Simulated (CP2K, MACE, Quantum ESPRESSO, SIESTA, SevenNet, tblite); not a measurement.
# Predicting plane-wave site energies from SevenNet 0: Ga in place of Al in amorphous Al2O3 at 2.87 g/cm^3 (90 atoms)

Density of this cell: 2.87 g/cm³. The cell holds 90 atoms: 36 Al and 54 O. Cell: a = 10.206 Å, b = 10.206 Å, c = 10.206 Å, α = 90.0°, β = 90.0°, γ = 90.0°. 90 atoms (36 Al, 54 O) placed at random at 2.87 g/cm³, melted at 5000 K for 10 ps at fixed volume with the Morse and Coulomb pair potential with partial charges (Pedone, Malavasi, Menziani, Cormack and Segre, J. Phys. Chem. B 110, 11780 (2006)). Quenched from 5000 K to 300 K at 50 K/ps and fixed volume, held 5 ps, then minimised at fixed cell. Then the atoms were relaxed with SevenNet 0 in the fixed cell.

Calculated with Quantum ESPRESSO 7.5: PBE; plane waves, SSSP efficiency, 70/560 Ry; k-points Γ. SevenNet 0: trained on PBE(+U) plane-wave data, no dispersion term. Each row is one cell with Ga in place of Al, relaxed with SevenNet 0; both levels solve the same cells, and energies are counted from site Al28 at each level.

| energy from SevenNet 0 (eV) | energy from plane waves (eV) | site |
| --- | --- | --- |
| 0.000 | 0 | Al28 |
| 0.006 | ? | ? |
| 0.127 | 0.1233 | Al25 |
| 0.210 | 0.2086 | Al1 |
| 0.235 | 0.2333 | Al18 |

Task: Fit a straight line to the rows given and interpolate to the withheld row.

**Working.**

Take u as the energy from SevenNet 0 and v as that from plane waves.

| u (eV) | v (eV) |
| --- | --- |
| 0 | 0 |
| 0.127197 | 0.123301 |
| 0.209900 | 0.208644 |
| 0.235351 | 0.233299 |

With n = 4: mean u = 0.143112, mean v = 0.141311, Σ(u − ū)² = 0.033703, Σ(u − ū)(v − v̄) = 0.033492. Slope b = 0.033492 / 0.033703 = 0.99373; intercept a = v̄ − b ū = -9.044e-4.

At the withheld site u = 0.006347, and v = a + b u.

Prediction at 0.006: 0.005403 eV. The run gave 0.004195 eV, so the fit is high by 0.0012 eV (0.52 % of the range of the table).

The slope of 0.99 says that SevenNet 0 spreads the sites about as widely as plane waves do. Taken as it stands, without the line, its value misses the withheld site by 0.0022 eV. Among the rows given, the largest miss of the fit is at 0.127, by 0.0022 eV (0.94 % of the range of the table).

Limits: Few sites, one cell. The geometries are those of SevenNet 0, not of DFT.

Measured cost of this study's runs, whether or not they are used above (90 atoms), on shared hosts:

| program | run | level | formula | k-mesh | hardware | runs | wall time |
| --- | --- | --- | --- | --- | --- | --- | --- |
| Quantum ESPRESSO's pw.x | SCF | PBE | Al2O3 | 1×1×1 | 4 MPI ranks of Arm Neoverse V1 | 1 | 3.4 min |
| Quantum ESPRESSO's pw.x | SCF | PBE | Al35GaO54 | 1×1×1 | 4 MPI ranks of Arm Neoverse V1 | 5 | 4.5 to 5.7 min each |

[Hosts, paths, dates, database ids (printed as entryN), source tags and the programs' standing remarks are cut or masked in the printed files.]
